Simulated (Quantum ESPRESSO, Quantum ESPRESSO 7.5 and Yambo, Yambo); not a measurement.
**SiC (P6_3mc): a self-consistent loop beyond G0W0, cycle by cycle**

Wanted: G0W0 and self-consistent gaps of SiC (P6_3mc).

Calculated with Quantum ESPRESSO 7.5 and Yambo 5.3.0; PBE and many-body steps on it, plane waves.

**Experimental background.**

- Gap 3.285 eV: band gap at low temperature, quoted from earlier experiments; bulk crystal (quoted in “Excitation properties of the divacancy in 4H-SiC”, 2018, arxiv:1804.01167).

- Gap 3.26 eV: band gap of pure 4H-SiC, stated as experimental; bulk crystal (pure 4H-SiC, measurement details not given) (quoted in “IBIL Measurement and Optical Simulation of the DI Center in 4H-SiC”, 2023, pmc:10096426).

- Gap 3.2 eV: experimental band gap quoted from earlier work; bulk crystal (quoted in “Local vibrational modes of Si vacancy spin qubits in SiC”, 2020, arxiv:2002.00067).

### 1. The starting structure

The structure is hexagonal, space group P6_3mc (No. 186). The conventional cell has a = 3.076 Å, b = 3.076 Å, c = 10.071 Å, α = 90.00°, β = 90.00°, γ = 120.00°. Si has 4 C at 1.88 to 1.89 Å nearest. Nearest to Si lie 4 C at 1.88 to 1.89 Å. Nearest to C lie 4 Si at 1.88 to 1.89 Å. Nearest to C lie 4 Si at 1.88 to 1.89 Å. Farther neighbours are not listed.

The cell and positions are those that the Materials Project relaxed with its own functionals (PBE, PBE+U or r2SCAN), kept fixed.

### 2. Empty states on the mesh, 3×3×2 mesh, 203 bands

This step: Quantum ESPRESSO 7.5; DFT, PBE, plane waves, norm-conserving pseudopotentials.

The sums over transitions need many empty states on a uniform mesh; this step solves for them.

pw.in

```
&control
  calculation = 'nscf'
  prefix = 'x'
  outdir = 'o'
  pseudo_dir = 'pseudo'
/
&system
  ibrav = 0
  nat = 8
  ntyp = 2
  ecutwfc = 74.0
  nbnd = 203
  force_symmorphic = .true.
/
&electrons
  conv_thr = 1e-9
  electron_maxstep = 80
  diago_full_acc = .true.
  diago_thr_init = 5e-6
/
ATOMIC_SPECIES
  Si 28.085 Si.upf
  C 12.011 C.upf
CELL_PARAMETERS angstrom
  3.0756941497 -0.0000000000 0.0000000000
  -1.5378470748 2.6636292679 0.0000000000
  0.0000000000 0.0000000000 10.0706464800
ATOMIC_POSITIONS crystal
  Si 0.6666666667 0.3333333333 0.9378419800
  Si 0.3333333333 0.6666666667 0.4378419800
  Si 0.0000000000 0.0000000000 0.6878943800
  Si 0.0000000000 0.0000000000 0.1878943800
  C 0.6666666667 0.3333333333 0.7498025900
  C 0.3333333333 0.6666666667 0.2498025900
  C 0.0000000000 0.0000000000 0.5004600500
  C 0.0000000000 0.0000000000 0.0004600500
K_POINTS automatic
  3 3 2 0 0 0
```

Run with:

```bash
OMP_NUM_THREADS=1 mpirun -n 4 pw.x -nk 4 -in pw.in > pw.out
```

Log:

```text
Program PWSCF v.7.5 starts

     This program is part of the open-source Quantum ESPRESSO suite
     for quantum simulation of materials; please cite
         "P. Giannozzi et al., J. Phys.:Condens. Matter 21 395502 (2009);
         "P. Giannozzi et al., J. Phys.:Condens. Matter 29 465901 (2017);
         "P. Giannozzi et al., J. Chem. Phys. 152 154105 (2020);
     in publications or presentations arising from this work. More details at

     Atomic positions and unit cell read from directory:
     o/x.save/

     Message from routine setup:
[...]
k = 0.0000 0.3849 0.0000 (  5986 PWs)   bands (ev):

[...]
44.2840  44.4361  44.9853  45.4475  46.1016  46.3343  47.6355  47.8242
     [... 14 further rows ...]
    93.3469  93.9862  94.3042  94.4701  95.0542  95.0706  95.7159  96.1861
    96.1881  96.5451  97.2227

          k = 0.0000 0.3849-0.1527 (  5978 PWs)   bands (ev):

     [... further k-points ...]

     highest occupied, lowest unoccupied level (ev):     9.6071   12.6184

     XML data file, pseudopotentials, collected wavefunctions

=------------------------------------------------------------------------------=
   JOB DONE.
=------------------------------------------------------------------------------=
```

Wall time 24 s (4 MPI ranks of Arm Neoverse V1, shared host); peak memory 0.64 GiB.

Numbers from this step:

```yaml
gap: 3.011 eV
k_of_the_valence_top: 0, 0, 0
k_of_the_conduction_bottom: 0, 0.3333, 0
least_direct_gap: 3.856 eV
k_points_computed: 6
lowest_point_of_the_top_converged_band_above_the_valence_top: 82.2029 eV
```

On this mesh the gap is 3.011 eV.

The density comes from a self-consistent run that is not shown.

### 3. Conversion and set-up

This step: Yambo 5.3.0; conversion and set-up on PBE, plane waves, norm-conserving pseudopotentials.

The states are converted to the many-body program's format and the q mesh is built.

Run with:

```bash
(cd o/x.save; p2y > p2y.log; mv SAVE ../..); yambo > setup.log
```

Log:

```text
 Yambo, version 5.3.0

 [02] CORE Variables Setup
 =========================

  [02.01] Unit cells
  ==================

  Cell kind             :  HCP
  Atoms in the cell     :  Si  C
  number of Si atoms    :   4
  number of C  atoms    :   4

  List of atomic masses
  Mass of Si    :  28.08500
  Mass of C     :  12.01100

  List of atomic coordinates    : [cc]
  Si1       :   2.90611   1.67784  17.84785  order 1
  Si2       : -0.22762E-09   3.3557       8.3325      order 2
  Si3       :   0.00000   0.00000  13.09116  order 3
[...]
IBZ Q-points                                      :   6
 BZ  Q-points                                      :  18

 K/Q-points units:
 rlu = crystal or reduced units; cc = cartesian coordinates; iku = interal k-units

 Q [1]          [rlu]:  0.000000  0.000000  0.000000
 Q [2]          [rlu]:  0.000000  0.000000 -0.500000
 Q [3]          [rlu]:  0.31044E-17  0.33333       0.0000
 Q [4]          [rlu]:  0.31044E-17  0.33333     -0.50000
 Q [5]          [rlu]:  0.333333  0.333333  0.000000
 Q [6]          [rlu]:  0.333333  0.333333 -0.500000

  [03.01] X indexes
  =================

   [03.01.01] Sigma indexes
   ========================

 [06] Game Over & Game summary
```

### 4. G0W0

G0W0 replaces the xc potential by the self-energy, built once from these orbitals. Only a window of levels is corrected, while the sums run over the empty bands that the input names.

This step: G0W0 on PBE, plane waves, norm-conserving pseudopotentials.

gw1.in

```
HF_and_locXC
gw0
dyson
ppa
em1d
rim_cut
RandQpts= 1000000
RandGvec= 1 RL
EXXRLvcs= 74 Ry
VXCRLvcs= 296 Ry
Chimod= "HARTREE"
% BndsRnXp
 1 | 203 |
%
NGsBlkXp= 12 Ry
% LongDrXp
 1 | 1 | 1 |
%
% GbndRnge
 1 | 203 |
%
DysSolver= "n"
ExtendOut
PPAPntXp= 27.21138 eV
% QPkrange
 1 | 6 | 7 | 24 |
%
```

Run with:

```bash
OMP_NUM_THREADS=1 mpirun -n 4 yambo -F gw1.in -J gw1 -C gw1 > gw1.log
```

Log:

```text
 Yambo, version 5.3.0

 [02] CORE Variables Setup
 =========================

  [... cell, symmetries and grids as in the set-up ...]

  [02.05] Energies & Occupations
  ==============================

  [X] === General ===
  [X] Electronic Temperature                        :  0.000000  0.000000 [eV K]
  [X] Bosonic    Temperature                        :  0.000000  0.000000 [eV K]
  [X] Finite Temperature mode                       : no
  [X] El. density                                   :  0.38786E+24 [cm-3]
  [X] Fermi Level                                   :  9.607050 [eV]

  [X] === Gaps and Widths ===
  [X] Conduction Band Min                           :  3.011370 [eV]
  [X] Valence Band Max                              :  0.000000 [eV]
  [X] Filled Bands                                  :  16
  [X] Empty Bands                                   :   17  203
  [X] Direct Gap                                    :  3.856449 [eV]
  [X] Direct Gap localized at k                     :  3
  [X] Indirect Gap                                  :  3.011370 [eV]
  [X] Indirect Gap between kpts                     :  1  3
  [X] Last valence band width                       :  2.457014 [eV]
  [X] 1st conduction band width                     :  2.308218 [eV]

 [03] Transferred momenta grid and indexing
 ==========================================

 IBZ Q-points                                      :   6
 BZ  Q-points                                      :  18

 K/Q-points units:
 rlu = crystal or reduced units; cc = cartesian coordinates; iku = interal k-units

 Q [1]          [rlu]:  0.000000  0.000000  0.000000
 Q [2]          [rlu]:  0.000000  0.000000 -0.500000
 Q [3]          [rlu]:  0.31044E-17  0.33333       0.0000
 Q [4]          [rlu]:  0.31044E-17  0.33333     -0.50000
 Q [5]          [rlu]:  0.333333  0.333333  0.000000
 Q [6]          [rlu]:  0.333333  0.333333 -0.500000

 [04] Coloumb potential Random Integration (RIM)
 ===============================================

  [04.01] RIM initialization
  ==========================

  * Diagonal components only detected *

  8 x (sBL volume)        :  0.198010 [a.u.]
  sBZ random points       :  1000000
  Points outside the sBZ  :   7994252
  RL volume               :  0.445522 [a.u.]
  Integrated volume       :  0.445842 [a.u.]

  [04.02] RIM integrals
  =====================

  Gamma point sphere radius             :  0.105725 [a.u.]
  Points outside the sphere             :   812974
  [Int_sBZ(q=0) 1/q^2]*(Vol_sBZ)^(-1/3) =:  7.219046
                                 should be <:  7.795600

  Summary of Coulomb integrals for non-metallic bands |Q|[au] RIM/Bare

  Q [1] 0.100000E-4 0.926041 * Q [2] 0.165080 0.635036
  Q [3] 0.416089 1.145420 * Q [4] 0.447640 1.089992
  Q [5] 0.720687 1.044714 * Q [6] 0.739352 1.038534

 [05] Dipoles
 ============

  [05.01] Setup: observables and procedures
  =========================================

  [WARNING] [x,Vnl] slows the Dipoles computation. To neglect it rename the ns.kb_pp file

 [06] Dynamic Dielectric Matrix (PPA)
 ====================================

 [WR./gw1//ndb.pp]---------------------------------------------------------------
  Brillouin Zone Q/K grids (IBZ/BZ)                :   6  18   6  18
  RL vectors                                       :   7575 [WF]
  Coulomb cutoff potential                         : none
  Electronic Temperature                           :  0.000000 [K]
  Bosonic    Temperature                           :  0.000000 [K]
  PPA    diel. fun.  energies                      : Perdew, Burke & Ernzerhof(X)+Perdew, Burke & Ernzerhof(C)
  wavefunctions                                    : Perdew, Burke & Ernzerhof(X)+Perdew, Burke & Ernzerhof(C)
  Global Gauge                                     : length
  X matrix size                                    :   423
  X band range                                     :    1  203
  X e/h energy range                               : -1.000000 -1.000000 [eV]
  X Time ordering                                  : R
  X Hxc Kernel                                     : HARTREE
  X Drude frequency                                :  0.000000  0.000000
  X poles                                          :  100.0000 [o/o]
  RL vectors in the sum                            :   7575
  [r,Vnl] included                                 : yes
  Field direction                                  :  0.577350E-5  0.577350E-5  0.577350E-5
  BZ energy Double Grid                            : no
  BZ energy DbGd points                            : 0
  BZ Q point size factor                           : -1.000000
  X Optical Averaged directions                    : none

 [07] Local Exchange-Correlation + Non-Local Fock
 ================================================

 [VXC] Plane waves :   47781
 [EXS] Plane waves :   5987

 QP @ state[ 1 ] K range:   1   6
 QP @ state[ 1 ] b range:   7  24

 [xc] Functional : Perdew, Burke & Ernzerhof(X)+Perdew, Burke & Ernzerhof(C)
 [xc] LIBXC used to calculate xc functional
  PP Number of Atomic Species                      :  2
  NLCC RL compoments                               :   47781
  PP Number of Atomic Species                      :  2
  NLCC RL compoments                               :   47781

 [xc] E_xc :  -12.24063 [Ha]
      E_xc :  -24.48127 [Ry]

  Local XC kind (lXC) : Perdew, Burke & Ernzerhof(X)+Perdew, Burke & Ernzerhof(C)
  Non-Local XC kind (nlXC) : Hartree-Fock

  Corrections @ K [1] :  [eV]
 <7|nlXC|7> = -17.97962  0.18449E-16 <7|lXC|7> = -13.41833  0.18881E-15
 <8|nlXC|8> = -18.32846  0.41894E-17 <8|lXC|8> = -14.52356 -0.24532E-19
 <9|nlXC|9> = -18.32900  0.86076E-17 <9|lXC|9> = -14.52356  0.37759E-15
 <10|nlXC|10> = -18.26463 -0.10270E-17 <10|lXC|10> = -14.67426 -0.75530E-15
 <11|nlXC|11> = -18.26519 -0.19093E-16 <11|lXC|11> = -14.67426 -0.18876E-15
 <12|nlXC|12> = -18.27402 -0.43848E-17 <12|lXC|12> = -14.75748 -0.60345E-20
[...]
Corrections @ K [2] :  [eV]
[...]
Corrections @ K [3] :  [eV]
[...]
Corrections @ K [4] :  [eV]
[...]
Corrections @ K [5] :  [eV]
[...]
Corrections @ K [6] :  [eV]
[...]
<22|nlXC|22> = -6.384426 -0.18581E-18 <22|lXC|22> = -12.04258 -0.47182E-16
 <23|nlXC|23> = -6.311251  0.11660E-18 <23|lXC|23> = -12.52052  0.10030E-15
 <24|nlXC|24> = -6.311031 -0.25517E-17 <24|lXC|24> = -12.52052 -0.82576E-16

  [07.01] Hartree-Fock occupations report
  =======================================

  [Hartree-Fock] === General ===
  [Hartree-Fock] Electronic Temperature             :  0.000000  0.000000 [eV K]
  [Hartree-Fock] Bosonic    Temperature             :  0.000000  0.000000 [eV K]
  [Hartree-Fock] Finite Temperature mode            : no
  [Hartree-Fock] El. density                        :  0.38786E+24 [cm-3]
  [Hartree-Fock] Fermi Level                        :  9.607050 [eV]

  [Hartree-Fock] === Gaps and Widths ===
  [Hartree-Fock] Conduction Band Min                :  7.765948 [eV]
  [Hartree-Fock] Valence Band Max                   : -3.244633 [eV]
  [Hartree-Fock] Filled Bands                       :  16
  [Hartree-Fock] Empty Bands                        :   17  203
  [Hartree-Fock] Direct Gap                         :  12.11891 [eV]
  [Hartree-Fock] Direct Gap localized at k          :  3
  [Hartree-Fock] Indirect Gap                       :  11.01058 [eV]
  [Hartree-Fock] Indirect Gap between kpts          :  1  3
  [Hartree-Fock] Last valence band width            :  2.911940 [eV]
  [Hartree-Fock] 1st conduction band width          :  3.105501 [eV]

 [08] Dyson equation: Newton solver
 ==================================

  [08.01] G0W0 (W PPA)
  ====================

  [  GW  ] Bands range     :    1  203
  [GW/PPA] G damping       :  0.100000 [eV]

  QP @ state[ 1 ] K range:   1   6
  QP @ state[ 1 ] b range:   7  24

   Sc/G bands                                       :    1  203
   Sc/G damping                                     :  0.100000 ev
   Sc bands terminator                              : no
   Sx RL components                                 :   5987

   QP @ state[ 1 ] K range                          :   1   6
   QP @ state[ 1 ] b range                          :   7  24
   GF energies kind                                 : Perdew, Burke & Ernzerhof(X)+Perdew, Burke & Ernzerhof(C)
   GF WF`s kind                                     : Perdew, Burke & Ernzerhof(X)+Perdew, Burke & Ernzerhof(C)
   Xs energies kind                                 : Perdew, Burke & Ernzerhof(X)+Perdew, Burke & Ernzerhof(C)
   Xs WF`s kind                                     : Perdew, Burke & Ernzerhof(X)+Perdew, Burke & Ernzerhof(C)

 [11] Game Over & Game summary
```

This step gave:

```yaml
g0w0_gap_on_the_mesh: 3.756 eV
starting_gap_on_the_mesh: 3.011 eV
k_of_the_valence_top: 0, 0, 0
k_of_the_conduction_bottom: 0, 0.3333, 0
least_direct_g0w0_gap_on_the_computed_points: 4.736 eV
z_at_the_valence_top: 0.7956
z_at_the_conduction_bottom: 0.8149
```

The gap on the mesh goes from 3.01 eV to 3.76 eV, a correction of +0.74 eV.

### 5. evGW0, cycle 1

This step: evGW0 on PBE, plane waves, norm-conserving pseudopotentials.

gw2.in, as its differences from gw1.in of step 4:

```diff
@@ -27 +27,2 @@
 %
+GfnQPdb= "E < ./gw1/ndb.QP"
```

Run with:

```bash
OMP_NUM_THREADS=1 mpirun -n 4 yambo -F gw2.in -J gw2,gw1_W -C gw2 > gw2.log
```

Log:

```text
 Yambo, version 5.3.0

 [02] CORE Variables Setup
 =========================

  [... cell, symmetries and grids as in the set-up ...]

  [02.05] Energies & Occupations
  ==============================

  [X] === General ===
  [X] Electronic Temperature                        :  0.000000  0.000000 [eV K]
  [X] Bosonic    Temperature                        :  0.000000  0.000000 [eV K]
  [X] Finite Temperature mode                       : no
  [X] El. density                                   :  0.38786E+24 [cm-3]
  [X] Fermi Level                                   :  9.607050 [eV]

  [X] === Gaps and Widths ===
  [X] Conduction Band Min                           :  3.011370 [eV]
  [X] Valence Band Max                              :  0.000000 [eV]
  [X] Filled Bands                                  :  16
  [X] Empty Bands                                   :   17  203
  [X] Direct Gap                                    :  3.856449 [eV]
  [X] Direct Gap localized at k                     :  3
  [X] Indirect Gap                                  :  3.011370 [eV]
  [X] Indirect Gap between kpts                     :  1  3
  [X] Last valence band width                       :  2.457014 [eV]
  [X] 1st conduction band width                     :  2.308218 [eV]

 [03] Transferred momenta grid and indexing
 ==========================================

 IBZ Q-points                                      :   6
 BZ  Q-points                                      :  18

 K/Q-points units:
 rlu = crystal or reduced units; cc = cartesian coordinates; iku = interal k-units

 Q [1]          [rlu]:  0.000000  0.000000  0.000000
 Q [2]          [rlu]:  0.000000  0.000000 -0.500000
 Q [3]          [rlu]:  0.31044E-17  0.33333       0.0000
 Q [4]          [rlu]:  0.31044E-17  0.33333     -0.50000
[...]
[G+QP] Direct Gap localized at k                  :  3
  [G+QP] Indirect Gap                               :  3.778807 [eV]
  [G+QP] Indirect Gap between kpts                  :  1  3
  [G+QP] Last valence band width                    :  2.693258 [eV]
  [G+QP] 1st conduction band width                  :  2.481085 [eV]

  [coarse-grid] Minimum Bare Gap        [ev]:  3.011370
  [coarse-grid] Minimum Gap Correction  [ev]:  0.767436

  Eqp @ K [1]
  -16.71868 -15.45317 -15.41345 -12.88007  -9.33961  -4.78439  -4.73367  -1.38358
  -1.384026 -0.863474 -0.863940 -0.693833 -0.694204  0.000000 -0.022658 -0.023119
   6.029644  6.600579  7.220895  7.239573  7.826926  7.826879  7.905864  7.906027
[...]
Eqp @ K [2]
[...]
Eqp @ K [3]
[...]
Eqp @ K [4]
[...]
Eqp @ K [5]
[...]
Eqp @ K [6]
[...]
3.970305  3.970227  7.683199  7.683085  7.756994  7.757139  9.901537  9.901546
   11.44373  11.44376  11.80536  11.80537  12.02426  12.02427  13.39190  13.39190

 [07] Dipoles
 ============

  [07.01] Setup: observables and procedures
  =========================================

 [08] Dynamic Dielectric Matrix (PPA)
 ====================================

   Sc/G bands                                       :    1  203
   Sc/G damping                                     :  0.100000 ev
   Sc bands terminator                              : no
   Sx RL components                                 :   5987

   QP @ state[ 1 ] K range                          :   1   6
   QP @ state[ 1 ] b range                          :   7  24
   GF energies kind                                 : Perdew, Burke & Ernzerhof(X)+Perdew, Burke & Ernzerhof(C)+ E < ./gw1/ndb.QP + @E Fit
   GF WF`s kind                                     : Perdew, Burke & Ernzerhof(X)+Perdew, Burke & Ernzerhof(C)
   Xs energies kind                                 : Perdew, Burke & Ernzerhof(X)+Perdew, Burke & Ernzerhof(C)
   Xs WF`s kind                                     : Perdew, Burke & Ernzerhof(X)+Perdew, Burke & Ernzerhof(C)

 [13] Game Over & Game summary
```

Hardware: 4 MPI ranks.

This step gave:

```
quasiparticle gap on the mesh                         : 3.854 eV
gap of the density functional on the mesh             : 3.011 eV
k of the valence top                                  : 0, 0, 0
k of the conduction bottom                            : 0, 0.3333, 0
least direct quasiparticle gap on the computed points : 4.859 eV
Z at the valence top                                  : 0.7999
Z at the conduction bottom                            : 0.8239
```

Against G0W0 in Yambo (3×3×2 mesh, 203 bands, screening to 163.3 eV, Godby-Needs plasmon pole), the gap moves by +0.098 eV.

The program's own table gives 3.974 eV, which is too large where the input levels are shifted: this version takes Σc at the unshifted level E₀, yet steps from the shifted one. The value above is the Newton step from E₀, E₀ + Z(Σc + Σx − Vxc), rebuilt from the printed columns.

(Part 1 of 2 ends here.)

[Paths, hosts, dates, memory and timing lines, banners, echoed tables and standing remarks are left out of the program output.]

[Logs are printed without paths, hosts, clocks, repeated set-up lines and the standing remarks that a program may print on its own settings, such as how far it seeks lower states.]

[Runs of the session that timed out or met a known fault of the program may be left out.]

[Hosts, paths, dates, database ids (printed as entryN), source tags and the programs' standing remarks are cut or masked in the printed files.]
